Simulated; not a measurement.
# Screening in FeS2 (Marcasite), part 2 of 2

Wanted: ε∞ of FeS2 (Marcasite) from perturbation theory, a sum over states and the RPA step of G0W0, with cost.

Linear response on PBE, plane waves, PAW. Known limits of the many-body steps: not at the basis limit; no spin polarisation; d states lean on the start; coarse k mesh.

So far. Step 2 (Response to a homogeneous field): One over ε∞ averages 0.05, well under the quarter of exact exchange in PBE0, which by this rule of thumb may open the gap too far.

The database entry behind the starting cell differs from later determinations by our own check (an axis about 0.6 % short against later determinations), so it need not match the best structure at ambient conditions.

In doubt: one-shot GW on d or f shells is unsure (step 4), so the values of those runs are not to be relied on.

## Step 3: Independent-particle spectrum

The independent-particle spectrum shows where the oscillator strength lies, before excitons and local fields.

This step: independent-particle optics on PBE, plane waves, PAW.

input.yaml reads:

```yaml
crystal:
  lattice:
    - [4.44, 0.0, 0.0]
    - [0.0, 5.39, 0.0]
    - [0.0, 0.0, 3.37]
  atoms:
    - { symbol: Fe, position: [0.0, 0.0, 0.0] }
    - { symbol: Fe, position: [0.5, 0.5, 0.5] }
    - { symbol: S, position: [0.203, 0.375, 0.0] }
    - { symbol: S, position: [0.297, 0.875, 0.5] }
    - { symbol: S, position: [0.797, 0.625, 0.0] }
    - { symbol: S, position: [0.703, 0.125, 0.5] }
kpoints:
  mp_grid: { grid: [6, 4, 8] }
hamiltonian:
  xc: pbe
scf:
  occupations: { method: fixed }
  n_extra_bands: 55
output:
  optics: { e_range: [0, 25], de: 0.1, sigma: 0.2 }
```

Started as:

```sh
dft run input.yaml --threads 3 --pin off --max-ram 92160MiB --backend cuda --events-out ev --progress --plain --runs-dir out --devices 1 --max-vram 13GiB  # rebuilt from the run's record
```

Numbers of over 12 decimals in the logs are rounded to 6 here.

What it wrote:

```text
[...]
GPUs: using 1 of 1 available (devices: 1).
[...]
GPU FFT provider: cuFFT
GPU libraries: cuBLAS 13.8.2, cuFFT 12.4.0, cuSOLVER 12.3.4
Crystal: 6 atoms, lattice volume = 80.649 Å³
Basis set: ecut = 420 eV, 1587 PW (Γ)
Bands: 83, of which v1, the nominal top of the filled ones, is band 28 counted from 1 (27 counted from 0)
Symmetry: 8 space group operations
[...]
k-points: 60 of 192
[...]
GPU buffer pool allocated for 28800 grid points (all kernels)
[...]
SCF iter   1: F=—  HF=-12572.409460 eV  |F-HF|=—  |Δ(HF+E_count)|=         —  Δρ=6.39e-3  dr2=9.62e-3  ethr=1.77e-3  ⟨swp⟩=4.5  Hψ=17459  notcnv=0  defer=3088
[...]
SCF iter  10: F=-12572.405750 eV  HF=-12572.405750 eV  |F-HF|=0.00e0  |Δ(HF+E_count)|=  6.55e-11  Δρ=1.06e-7  dr2=7.15e-12  ethr=1.00e-12  ⟨swp⟩=11.0  Hψ=34210  notcnv=0
SCF 1 converged in 10 iterations: F = -12572.405750 eV  dr2 = 7.15e-12
[...]
Optics k sum: 0 of 60 k-points
Optics k sum: 3 of 60 k-points
[...]
Optics k sum: 60 of 60 k-points
[...]
SCF converged after 10 iterations
Free energy (F): -12572.405750 eV
[...]
Internal energy: -12572.405750 eV  (E = F + TS)
E sigma→0 (E₀):  -12572.405750 eV
Fermi energy:    12.683091 eV
[...]
--- Band table (eV; the first three rows and the last of 60) ---
  k-point 0: bands = [... 24 lower, 11.7069, 11.8910, 11.9299, 12.1987, 13.8620, 14.1345, 15.3848, 15.7991, ... 51 higher]
  k-point 1: bands = [... 24 lower, 11.7885, 11.8222, 12.3534, 12.3536, 14.0701, 14.1883, 15.1950, 15.5839, ... 51 higher]
  k-point 2: bands = [... 24 lower, 11.6884, 11.7331, 12.5252, 12.6442, 14.2957, 14.3131, 14.3638, 15.1976, ... 51 higher]
  k-point 59: bands = [... 24 lower, 12.0622, 12.0622, 12.3410, 12.3410, 14.2804, 14.2804, 14.8171, 14.8171, ... 51 higher]
```

The job ended after 38 s (1 × NVIDIA H100 80GB HBM3 (shared by 6 runs) with 3 threads of AMD EPYC 7R13 (Zen 3), shared host; peak memory 2.3 GiB; 74 s of CPU time).

Numbers from this step:

* ε∞ without local fields (xx, yy, zz): 22.35, 20.75, 18.74
* electrons in the f-sum (xx, yy, zz): 33.17, 33.16, 32.98
* bands in the explicit sum (the static value is completed to all bands): 83

The sum gives ε∞ = 22.35, 20.75 and 18.74 without local fields.

Independent particles, no local fields, Gaussian width 0.2 eV. Table of ε₂ by photon energy; read off at these points:

```tsv
photon energy (eV)	xx	yy	zz
0.0	0	0	0
1.0	2.46	0.777	1.25
2.0	17.0	19.2	16.2
2.3	22.7	28.4	23.7
2.7	27.9	33.0	19.4
3.0	24.7	25.6	20.4
4.0	15.7	14.4	18.0
5.0	10.8	11.0	7.20
6.0	8.81	7.44	6.52
7.0	6.76	4.83	4.55
8.0	5.88	4.36	5.18
9.0	5.51	7.08	3.90
10.0	5.22	7.40	7.74
11.0	4.62	5.17	5.51
12.0	3.16	2.83	4.83
13.0	2.48	2.81	3.69
14.0	1.86	2.20	2.89
15.0	1.34	1.73	1.94
16.0	1.11	1.21	1.38
17.0	0.823	0.875	1.00
18.0	0.643	0.706	0.747
19.0	0.587	0.481	0.545
20.0	0.453	0.418	0.398
21.0	0.411	0.370	0.352
22.0	0.368	0.308	0.293
23.0	0.307	0.286	0.223
24.0	0.275	0.252	0.232
25.0	0.228	0.211	0.201
```

Independent particles, no local fields, Gaussian width 0.2 eV. Loss function against photon energy; read off at these points:

```tsv
photon energy (eV)	xx	yy	zz
0.0	0	0	0
1.0	0.00257	0.00118	0.00210
2.0	0.0205	0.0136	0.0177
3.0	0.0392	0.0390	0.0437
4.0	0.0635	0.0691	0.0554
5.0	0.0906	0.0904	0.139
6.0	0.110	0.124	0.153
7.0	0.135	0.195	0.216
8.0	0.168	0.222	0.192
9.0	0.174	0.125	0.196
10.0	0.170	0.135	0.128
11.0	0.186	0.136	0.167
12.0	0.190	0.191	0.189
13.0	0.249	0.246	0.212
14.0	0.262	0.265	0.207
15.0	0.311	0.282	0.243
16.0	0.384	0.322	0.280
17.0	0.457	0.389	0.355
18.0	0.633	0.489	0.408
19.0	0.840	0.649	0.505
20.0	1.14	1.02	0.747
21.0	1.71	1.41	1.19
22.0	2.25	2.30	1.79
23.0	3.02	3.21	3.43
24.0	3.62	3.96	4.30
24.5	3.87	4.45	4.31
24.7	4.00	4.41	4.45
25.0	3.86	4.19	4.54
```

## Step 4: RPA screening from the G0W0 run

Now the one-shot GW correction: screening in the RPA, then the self-energy of the levels asked for.

This step: G0W0 on PBE, plane waves, PAW.

input.yaml, the sections that differ from step 3:

```yaml
kpoints:
  mp_grid: { grid: [4, 4, 6] }
scf:
  occupations: { method: fixed }
gw:
  n_empty_bands: 638
  ecut_chi: 230.0
  qp_bands: [v2, c2]
  qp_kpoints: band_edges
  screening: { model: contour_deformation }
# crystal, hamiltonian: as in step 3
# output: removed
```

What it wrote:

```text
GPUs: using 1 of 1 available (devices: 1).
[...]
GPU FFT provider: cuFFT
GPU libraries: cuBLAS 13.8.2, cuFFT 12.4.0, cuSOLVER 12.3.4
Crystal: 6 atoms, lattice volume = 80.649 Å³
Basis set: ecut = 420 eV, 1587 PW (Γ)
Bands: 34, of which v1, the nominal top of the filled ones, is band 28 counted from 1 (27 counted from 0)
Symmetry: 8 space group operations
[...]
k-points: 36 of 96
[...]
1    30     14.2248   -24.5810    -4.3818   -29.6184  0.6650    14.8937    14.8805  root
[...]
35    27     12.3421   -36.1693     6.5625   -30.1644  0.6271    12.8885    12.8996  root
    35    28     12.3421   -36.1693     6.5625   -30.1644  0.6271    12.8885    12.8996  root
    35    29     14.2805   -15.4721    -3.7685   -19.4299  0.7245    14.4704    14.4698  root
    35    30     14.2805   -15.4721    -3.7685   -19.4299  0.7245    14.4704    14.4698  root
[key lines of the parts left out:]
SCF converged after 8 iterations
Free energy (F): -12572.406129 eV
Fermi energy:    12.659727 eV
```

It took 3.3 min on 1 × NVIDIA H100 80GB HBM3 (shared by 6 runs) with 3 threads; peak memory 4.2 GiB.

This step gave:

```
bands summed                                 : 666
RPA ε∞ on this mesh (eigenvalues)            : 18.00, 19.92, 20.76
plane waves in the screening matrix          : 631
G0W0 gap on the mesh                         : 0.7082 eV
k of the valence top                         : 0, 0, 0.3333
k of the conduction bottom                   : 0, 0, 0
starting gap on the mesh                     : 0.9165 eV
least direct G0W0 gap on the computed points : 1.056 eV
```

The gap on the mesh goes from 0.92 eV to 0.71 eV, a correction of −0.21 eV, though a band edge has moved to another state.

Mean over the mesh in bins of 0.25 1/Å. The static inverse dielectric function, diagonal by length of q+G:

```tsv
length of q+G (Å⁻¹)	static inverse dielectric function, diagonal
0.32	0.0718
0.51	0.104
0.76	0.157
1.01	0.223
1.26	0.291
1.51	0.363
1.76	0.430
2.00	0.493
2.25	0.555
2.51	0.612
2.75	0.661
3.00	0.704
3.25	0.743
3.51	0.776
3.76	0.806
4.25	0.855
4.50	0.876
4.75	0.895
5.00	0.911
5.25	0.925
5.50	0.936
5.75	0.946
6.00	0.954
6.25	0.960
6.50	0.966
6.75	0.971
7.00	0.975
7.25	0.979
7.50	0.982
7.70	0.984
```

## Step 5: The values together

Times are wall times on 1 × NVIDIA H100 80GB HBM3 (shared by 6 runs) with 3 threads of AMD EPYC 7R13 (Zen 3), shared host. The host was busy with other work, so they are no guide to cost.

```tsv
method	mesh	ε∞, low	middle	high	mean	time
perturbation theory (local fields and xc kernel)	6×4×6 (response on 480 points)	18.32	20.22	21.75	20.10	49 s
sum over states (no local fields)	6×4×8	18.74	20.75	22.35	20.61	38 s
RPA with local fields, on the GW mesh	4×4×6	18.00	19.92	20.76	19.56	3.3 min
```

## Step 6: Summary of results

```json
{"perturbation theory (local fields and xc kernel)": "18.32, 20.22, 21.75", "sum over states (no local fields)": "18.74, 20.75, 22.35", "RPA with local fields, on the GW mesh": "18.00, 19.92, 20.76"}
```

Mean Born effective charge: Fe1 -4.42, S3 2.21 e. The ε₂ (xx) has its highest peak at 2.7 eV. The loss function (xx) has its highest peak at 24.7 eV. The sum without local fields gives 20.61 in the mean against 20.10 by perturbation theory; local fields lower ε∞ and the xc kernel gives part of it back, though the sum also carries the error of its own mesh. The RPA values on the 4×4×6 mesh average 0.97 times those of perturbation theory (means 19.56 and 20.10, which can hide unlike anisotropies). Without the xc kernel RPA should lie a little lower, and the mean does, by little. PBE usually puts the gap too low, which tends to raise ε∞. Ions are clamped, so the lattice part of the static constant is not in these numbers.

[Paths, hosts, dates, memory and timing lines, banners, echoed tables and standing remarks are left out of the program output.]

[Logs are printed without paths, hosts, clocks, repeated set-up lines and the standing remarks that a program may print on its own settings, such as how far it seeks lower states.]

[Runs of the session that timed out or met a known fault of the program may be left out.]

[Cells called generated may have been cut or substituted from an entry of the Crystallography Open Database or the Materials Project.]

[Hosts, paths, dates, database ids (printed as entryN), source tags and the programs' standing remarks are cut or masked in the printed files.]
